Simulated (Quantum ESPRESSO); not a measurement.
# Cu3N: valence-band photoemission, part 16 of 20

What would valence photoemission of Cu3N look like, and what sets its shape?

Quantum ESPRESSO 7.5; DFT, PBEsol, plane waves, ultrasoft GBRV pseudopotentials, scalar-relativistic (the session's first sound run).

So far. Step 10 (With LDA: self-consistent run): The run ends at a pressure of -7.97 GPa. Step 14 (A coarser DOS mesh: self-consistent run): The run ends at a pressure of -4.01 GPa.

The database entry behind the starting cell differs from later determinations by our own check (0.1 to 0.3 % short, probably kX units), so it need not match the best structure at ambient conditions.

**17. Other settings: self-consistent run**

Against step 2, at the same geometry, the cutoff, the density grid and the mixing change.

This step: DFT, PBEsol, plane waves, ultrasoft GBRV pseudopotentials, scalar-relativistic; changed: ecutwfc = 24, mixing_beta = 0.7, mixing_mode = "local-TF" (Quantum ESPRESSO 7.5).

Other settings are tried.

Contents of scf.in:

```
&control
  calculation = 'scf'
  prefix = 'pes'
  outdir = './tmp'
  pseudo_dir = './pp'
  tprnfor = .true.
  tstress = .true.
/
&system
  ibrav = 0
  nat = 4
  ntyp = 3
  ecutwfc = 24.0
  ecutrho = 120.0
  occupations = 'smearing'
  nbnd = 44
  smearing = 'fd'
  degauss = 0.00147
  nspin = 2
  starting_magnetization(1) = 0.032
  starting_magnetization(2) = -0.032
/
&electrons
  conv_thr = 2.4e-08
  mixing_beta = 0.7
  electron_maxstep = 120
  mixing_mode = 'local-TF'
  mixing_ndim = 12
/
ATOMIC_SPECIES
Cu 63.5460 cu_pbesol_v1.2.uspp.F.UPF
Cu1 63.5460 cu_pbesol_v1.2.uspp.F.UPF
N 14.0070 n_pbesol_v1.2.uspp.F.UPF
CELL_PARAMETERS angstrom
 3.807000000 0.000000000 0.000000000
 0.000000000 3.807000000 0.000000000
 0.000000000 0.000000000 3.807000000
ATOMIC_POSITIONS crystal
Cu 0.000000000 0.000000000 0.500000000
Cu1 0.000000000 0.500000000 0.000000000
Cu 0.500000000 0.000000000 0.000000000
N 0.000000000 0.000000000 0.000000000
K_POINTS automatic
8 8 8 0 0 0
```

On the command line:

```console
$ OMP_NUM_THREADS=1 mpirun -n 4 pw.x -nk 4 -in scf.in > scf.out
```

The program printed:

```text
[banner, memory and clock lines left out]
Program PWSCF v.7.5 starts

          URL

     Message from routine setup:
     using ibrav=0 with symmetry is DISCOURAGED, use correct ibrav instead

     G-vector sticks info

     bravais-lattice index     =            0
     lattice parameter (alat)  =       7.1942  a.u.
     unit-cell volume          =     372.3447 (a.u.)^3
     number of atoms/cell      =            4
     number of atomic types    =            3
     number of electrons       =        62.00
     number of Kohn-Sham states=           44
     kinetic-energy cutoff     =      24.0000  Ry
     charge density cutoff     =     120.0000  Ry
     scf convergence threshold =      2.4E-08
     mixing beta               =       0.7000
     number of iterations used =           12  local-TF  mixing
     Exchange-correlation= SLA  PW   PSX  PSC
                           (   1   4  10   8   0   0   0)

     celldm(1)=   7.194187  celldm(2)=   0.000000  celldm(3)=   0.000000
     celldm(4)=   0.000000  celldm(5)=   0.000000  celldm(6)=   0.000000

     crystal axes: (cart. coord. in units of alat)
               a(1) = (   1.000000   0.000000   0.000000 )
               a(2) = (   0.000000   1.000000   0.000000 )
               a(3) = (   0.000000   0.000000   1.000000 )

     reciprocal axes: (cart. coord. in units 2 pi/alat)
               b(1) = (  1.000000  0.000000  0.000000 )
               b(2) = (  0.000000  1.000000  0.000000 )
               b(3) = (  0.000000  0.000000  1.000000 )

     PseudoPot. # 1 for Cu read from file:
     ./pp/cu_pbesol_v1.2.uspp.F.UPF
     Pseudo is Ultrasoft + core correction, Zval = 19.0
     Generated by new atomic code, or converted to UPF format
     Using radial grid of  867 points,  6 beta functions with:
                l(1) =   0
                l(2) =   0
                l(3) =   1
                l(4) =   1
                l(5) =   2
                l(6) =   2
     Q(r) pseudized with  8 coefficients,  rinner =    1.150   1.150   1.150
                                                       1.150   1.150

     PseudoPot. # 2 for Cu read from file:
     ./pp/cu_pbesol_v1.2.uspp.F.UPF
     Pseudo is Ultrasoft + core correction, Zval = 19.0
     Generated by new atomic code, or converted to UPF format
     Using radial grid of  867 points,  6 beta functions with:
                l(1) =   0
                l(2) =   0
                l(3) =   1
                l(4) =   1
                l(5) =   2
                l(6) =   2
     Q(r) pseudized with  8 coefficients,  rinner =    1.150   1.150   1.150
                                                       1.150   1.150

     PseudoPot. # 3 for N  read from file:
     ./pp/n_pbesol_v1.2.uspp.F.UPF
     Pseudo is Ultrasoft + core correction, Zval =  5.0
     Generated by new atomic code, or converted to UPF format
     Using radial grid of  729 points,  4 beta functions with:
                l(1) =   0
                l(2) =   0
                l(3) =   1
                l(4) =   1
     Q(r) pseudized with  8 coefficients,  rinner =    0.900   0.900   0.900

     atomic species   valence    mass     pseudopotential
     Cu               19.00    63.54600     Cu( 1.00)
     Cu1              19.00    63.54600     Cu( 1.00)
     N                 5.00    14.00700     N ( 1.00)

     Starting magnetic structure
     atomic species   magnetization
     Cu              0.032
     Cu1            -0.032
     N               0.000

     16 Sym. Ops., with inversion, found

   Cartesian axes

     site n.     atom                  positions (alat units)
         1        Cu     tau(   1) = (   0.0000000   0.0000000   0.5000000  )
         2        Cu1    tau(   2) = (   0.0000000   0.5000000   0.0000000  )
         3        Cu     tau(   3) = (   0.5000000   0.0000000   0.0000000  )
         4        N      tau(   4) = (   0.0000000   0.0000000   0.0000000  )

     number of k points=    75  Fermi-Dirac smearing, width (Ry)=  0.0015
                       cart. coord. in units 2pi/alat
        k(    1) = (   0.0000000   0.0000000   0.0000000), wk =   0.0019531
        k(    2) = (   0.0000000   0.0000000   0.1250000), wk =   0.0078125
        k(    3) = (   0.0000000   0.0000000   0.2500000), wk =   0.0078125
        k(    4) = (   0.0000000   0.0000000   0.3750000), wk =   0.0078125
        k(    5) = (   0.0000000   0.0000000  -0.5000000), wk =   0.0039062
        k(    6) = (   0.0000000   0.1250000   0.1250000), wk =   0.0156250
        k(    7) = (   0.0000000   0.1250000   0.2500000), wk =   0.0156250
        k(    8) = (   0.0000000   0.1250000   0.3750000), wk =   0.0156250
        k(    9) = (   0.0000000   0.1250000  -0.5000000), wk =   0.0078125
        k(   10) = (   0.0000000   0.2500000   0.2500000), wk =   0.0156250
        k(   11) = (   0.0000000   0.2500000   0.3750000), wk =   0.0156250
        k(   12) = (   0.0000000   0.2500000  -0.5000000), wk =   0.0078125
        k(   13) = (   0.0000000   0.3750000   0.3750000), wk =   0.0156250
        k(   14) = (   0.0000000   0.3750000  -0.5000000), wk =   0.0078125
        k(   15) = (   0.0000000  -0.5000000  -0.5000000), wk =   0.0039062
        k(   16) = (   0.1250000   0.1250000   0.1250000), wk =   0.0156250
[...]
k(   68) = (   0.2500000   0.3750000   0.2500000), wk =   0.0156250
        k(   69) = (   0.2500000  -0.5000000   0.2500000), wk =   0.0078125
        k(   70) = (   0.3750000   0.2500000   0.3750000), wk =   0.0156250
        k(   71) = (   0.3750000  -0.5000000   0.2500000), wk =   0.0156250
        k(   72) = (  -0.5000000   0.2500000   0.3750000), wk =   0.0156250
        k(   73) = (  -0.5000000   0.2500000  -0.5000000), wk =   0.0039062
        k(   74) = (   0.3750000  -0.5000000   0.3750000), wk =   0.0078125
        k(   75) = (  -0.5000000   0.3750000  -0.5000000), wk =   0.0039062

     Dense  grid:     8289 G-vectors     FFT dimensions: (  25,  25,  25)

     Smooth grid:     5887 G-vectors     FFT dimensions: (  24,  24,  24)

     Check: negative core charge=   -0.000029
     Generating pointlists ...
     new r_m :   0.2063 (alat units)  1.4838 (a.u.) for type    1
     new r_m :   0.2063 (alat units)  1.4838 (a.u.) for type    2
     new r_m :   0.2063 (alat units)  1.4838 (a.u.) for type    3

     Initial potential from superposition of free atoms

     starting charge      59.0000, renormalised to      62.0000
     Starting wfcs are   43 randomized atomic wfcs +    1 random wfcs

     per-process dynamical memory:    36.6 Mb

     Self-consistent Calculation

     iteration #  1     ecut=    24.00 Ry     beta= 0.70
     Davidson diagonalization with overlap
     ethr =  1.00E-02,  avg # of iterations =  4.9

     negative rho (up, down):  1.213E-04 1.012E-04

     total energy              =   -1221.02361159 Ry
     estimated scf accuracy    <      22.38377472 Ry

     total magnetization       =     0.28 Bohr mag/cell
     absolute magnetization    =     1.03 Bohr mag/cell

     iteration #  2     ecut=    24.00 Ry     beta= 0.70
     Davidson diagonalization with overlap
     ethr =  1.00E-02,  avg # of iterations =  2.4

     total energy              =   -1227.76417184 Ry
     estimated scf accuracy    <       5.80554863 Ry

     total magnetization       =    -0.00 Bohr mag/cell
     absolute magnetization    =     0.10 Bohr mag/cell

     iteration #  3     ecut=    24.00 Ry     beta= 0.70
     Davidson diagonalization with overlap
     ethr =  9.36E-03,  avg # of iterations =  1.1

     total energy              =   -1228.14191838 Ry
     estimated scf accuracy    <       0.63988222 Ry

     total magnetization       =     0.00 Bohr mag/cell
     absolute magnetization    =     0.11 Bohr mag/cell

     iteration #  4     ecut=    24.00 Ry     beta= 0.70
     Davidson diagonalization with overlap
     ethr =  1.03E-03,  avg # of iterations =  1.3

     total energy              =   -1228.07792036 Ry
     estimated scf accuracy    <       0.29786442 Ry

     total magnetization       =     0.00 Bohr mag/cell
     absolute magnetization    =     0.10 Bohr mag/cell

     iteration #  5     ecut=    24.00 Ry     beta= 0.70
     Davidson diagonalization with overlap
     ethr =  4.80E-04,  avg # of iterations =  1.2

     total energy              =   -1228.09902380 Ry
     estimated scf accuracy    <       0.01543547 Ry

     total magnetization       =    -0.00 Bohr mag/cell
     absolute magnetization    =     0.02 Bohr mag/cell

     iteration #  6     ecut=    24.00 Ry     beta= 0.70
     Davidson diagonalization with overlap
     ethr =  2.49E-05,  avg # of iterations =  3.9

     total energy              =   -1228.10021390 Ry
     estimated scf accuracy    <       0.00115679 Ry

     total magnetization       =    -0.00 Bohr mag/cell
     absolute magnetization    =     0.01 Bohr mag/cell

     iteration #  7     ecut=    24.00 Ry     beta= 0.70
     Davidson diagonalization with overlap
     ethr =  1.87E-06,  avg # of iterations =  3.9

     total energy              =   -1228.10046211 Ry
     estimated scf accuracy    <       0.00012887 Ry

     total magnetization       =    -0.00 Bohr mag/cell
     absolute magnetization    =     0.00 Bohr mag/cell

     iteration #  8     ecut=    24.00 Ry     beta= 0.70
     Davidson diagonalization with overlap
     ethr =  2.08E-07,  avg # of iterations =  1.1

     total energy              =   -1228.10047129 Ry
     estimated scf accuracy    <       0.00001133 Ry

     total magnetization       =    -0.00 Bohr mag/cell
     absolute magnetization    =     0.00 Bohr mag/cell

     iteration #  9     ecut=    24.00 Ry     beta= 0.70
     Davidson diagonalization with overlap
     ethr =  1.83E-08,  avg # of iterations =  1.6

     total energy              =   -1228.10047138 Ry
     estimated scf accuracy    <       0.00000297 Ry

     total magnetization       =    -0.00 Bohr mag/cell
     absolute magnetization    =     0.00 Bohr mag/cell

     iteration # 10     ecut=    24.00 Ry     beta= 0.70
     Davidson diagonalization with overlap
     ethr =  4.79E-09,  avg # of iterations =  1.9

     total energy              =   -1228.10047178 Ry
     estimated scf accuracy    <       0.00000024 Ry

     total magnetization       =    -0.00 Bohr mag/cell
     absolute magnetization    =     0.00 Bohr mag/cell

     iteration # 11     ecut=    24.00 Ry     beta= 0.70
     Davidson diagonalization with overlap
     ethr =  3.92E-10,  avg # of iterations =  2.0

     total energy              =   -1228.10047172 Ry
     estimated scf accuracy    <       0.00000058 Ry

     total magnetization       =    -0.00 Bohr mag/cell
     absolute magnetization    =     0.00 Bohr mag/cell

     iteration # 12     ecut=    24.00 Ry     beta= 0.70
     Davidson diagonalization with overlap
     ethr =  3.92E-10,  avg # of iterations =  2.0

     total energy              =   -1228.10047183 Ry
     estimated scf accuracy    <       0.00000003 Ry

     total magnetization       =     0.00 Bohr mag/cell
     absolute magnetization    =     0.00 Bohr mag/cell

     iteration # 13     ecut=    24.00 Ry     beta= 0.70
     Davidson diagonalization with overlap
     ethr =  4.50E-11,  avg # of iterations =  1.0

     Magnetic moment per site  (integrated on atomic sphere of radius R)
     atom   1 (R=0.206)  charge= 16.5293  magn= -0.0000
     atom   2 (R=0.206)  charge= 16.5293  magn=  0.0000
     atom   3 (R=0.206)  charge= 16.5293  magn= -0.0000
     atom   4 (R=0.206)  charge=  4.1314  magn=  0.0000

     End of self-consistent calculation

     Number of k-points >= 100: set verbosity='high' to print the bands.

     the Fermi energy is    10.8772 ev

!    total energy              =   -1228.10047183 Ry
     estimated scf accuracy    <          7.0E-11 Ry
     smearing contrib. (-TS)   =      -0.00006256 Ry
     internal energy E=F+TS    =   -1228.10040927 Ry

     The total energy is F=E-TS. E is the sum of the following terms:
     one-electron contribution =   -1026.95944532 Ry
     hartree contribution      =     538.81362943 Ry
     xc contribution           =    -119.98899440 Ry
     ewald contribution        =    -619.96559898 Ry

     total magnetization       =     0.00 Bohr mag/cell
     absolute magnetization    =     0.00 Bohr mag/cell

     convergence has been achieved in  13 iterations

     Forces acting on atoms (cartesian axes, Ry/au):

     atom    1 type  1   force =     0.00000000    0.00000000    0.00000000
     atom    2 type  2   force =     0.00000000    0.00000000    0.00000000
     atom    3 type  1   force =     0.00000000    0.00000000    0.00000000
     atom    4 type  3   force =     0.00000000    0.00000000    0.00000000

     Total force =     0.000000     Total SCF correction =     0.000000

     Computing stress (Cartesian axis) and pressure

          total   stress  (Ry/bohr**3)                   (kbar)     P=    -5667.35
  -0.03852584   0.00000000   0.00000000        -5667.35        0.00        0.00
   0.00000000  -0.03852583   0.00000000            0.00    -5667.35        0.00
   0.00000000   0.00000000  -0.03852584            0.00        0.00    -5667.35

     XML data file, charge density, pseudopotentials, collected wavefunctions

                                        0.00s GPU  (    1615 calls)
```

It took 21 s on 4 MPI ranks of Intel Xeon Platinum 8488C (Sapphire Rapids), shared host.

Residual by cycle:

cycle, log10 residual and a bar from the least value:
```
        1        2.5 ##############################
        2        1.9 ############################
        3        0.9 ##########################
        4        0.6 #########################
        5       -0.7 ######################
        6       -1.8 ###################
        8       -3.8 ##############
        9       -4.4 ############
       10       -5.5 #########
       11       -5.1 ##########
       12       -6.4 #######
       13       -9.0
```

The run finished with changed settings (ecutwfc = 24, mixing_beta = 0.7 and mixing_mode = "local-TF"); it serves as a test.

(Part 16 of 20 ends here.)

[Logs are printed without paths, hosts, clocks, repeated set-up lines and the standing remarks that a program may print on its own settings, such as how far it seeks lower states.]

[Hosts, paths, dates, database ids (printed as entryN), source tags and the programs' standing remarks are cut or masked in the printed files.]

[Maps of the electrostatic potential energy from the unnamed code leave out the sawtooth potential of an applied field or a dipole correction, so their vacuum need not be flat; work functions include it.]

[Peak lists hold at most the 14 tallest peaks of each spectrum; further lines can be left out.]
